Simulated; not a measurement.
In doubt: masses and optical values from hybrid runs of this build are listed as unsure (in some of the runs), which bears on the screening that GW takes from such a start.

The crystal is RbCaH3 (Pm-3m).

```yaml
crystal:
  lattice:
    - [4.54700, 0.00000, 0.00000]
    - [0.00000, 4.54700, 0.00000]
    - [0.00000, 0.00000, 4.54700]
  atoms:
    - { symbol: Rb, position: [0.00000, 0.00000, 0.00000] }
    - { symbol: Ca, position: [0.50000, 0.50000, 0.50000] }
    - { symbol: H, position: [0.00000, 0.50000, 0.50000] }
    - { symbol: H, position: [0.50000, 0.00000, 0.50000] }
    - { symbol: H, position: [0.50000, 0.50000, 0.00000] }
```

The cell and positions come from the Crystallography Open Database and are kept as given unless a step says otherwise. PAW set soft_2, made with PBE.

Gaps computed with an electronic-structure code without a self-energy: HSE06 4.47 eV, r2SCAN 3.78 eV and PBE0 5.20 eV.

**Question.** Estimate the G0W0@HSE06 gap with 4×4×4 mesh, 603 empty bands, screening to 200 eV, default PAW files.

About 6.37 eV: on its mesh the run moves the gap from 4.47 eV by +1.90 eV. A band edge moves to another state on the way. Among the scalar-relativistic levels given, PBE0 is nearest (−1.17 eV). Bands and cutoff are finite, so the gap is not at the basis limit. The miss can reach some tenths of an eV and take either sign; the mesh is an error of its own. This is the ideal cubic cell; many perovskites, halides above all, are cubic only on average, and local tilts or off-centring can widen the gap. The many-body steps are scalar-relativistic: spin-orbit coupling is not in them.

Wall times in the study that this comes from, which may hold more runs than are used here (RbCaH3, 5 atoms), all on 1 × NVIDIA H100 80GB HBM3 (shared by up to 3 runs) with 3 threads of AMD EPYC 7R13 (Zen 3), shared host:

| run | level | k-mesh | cutoff | empty bands | screening cutoff | frequencies | wall time |
| --- | --- | --- | --- | --- | --- | --- | --- |
| SCF and bands | HSE06 | 4×4×4 | 420 eV | – | – | – | 15 s |
| SCF and bands | r2SCAN | 6×6×6 | 500 eV | – | – | – | 5.8 s |
| G0W0 | HSE06 | 4×4×4 | 420 eV | 603 | 200 eV | contour deformation | 32 s |
| SCF and bands | PBE0 | 4×4×4 | 420 eV | – | – | – | 9.2 s |

[Paths, hosts, dates, memory and timing lines, banners, echoed tables and standing remarks are left out of the program output.]

[Logs are printed without paths, hosts, clocks, repeated set-up lines and the standing remarks that a program may print on its own settings, such as how far it seeks lower states.]

[Runs of the session that timed out or met a known fault of the program may be left out.]

[Cells called generated may have been cut or substituted from an entry of the Crystallography Open Database or the Materials Project.]

[Hosts, paths, dates, database ids (printed as entryN), source tags and the programs' standing remarks are cut or masked in the printed files.]
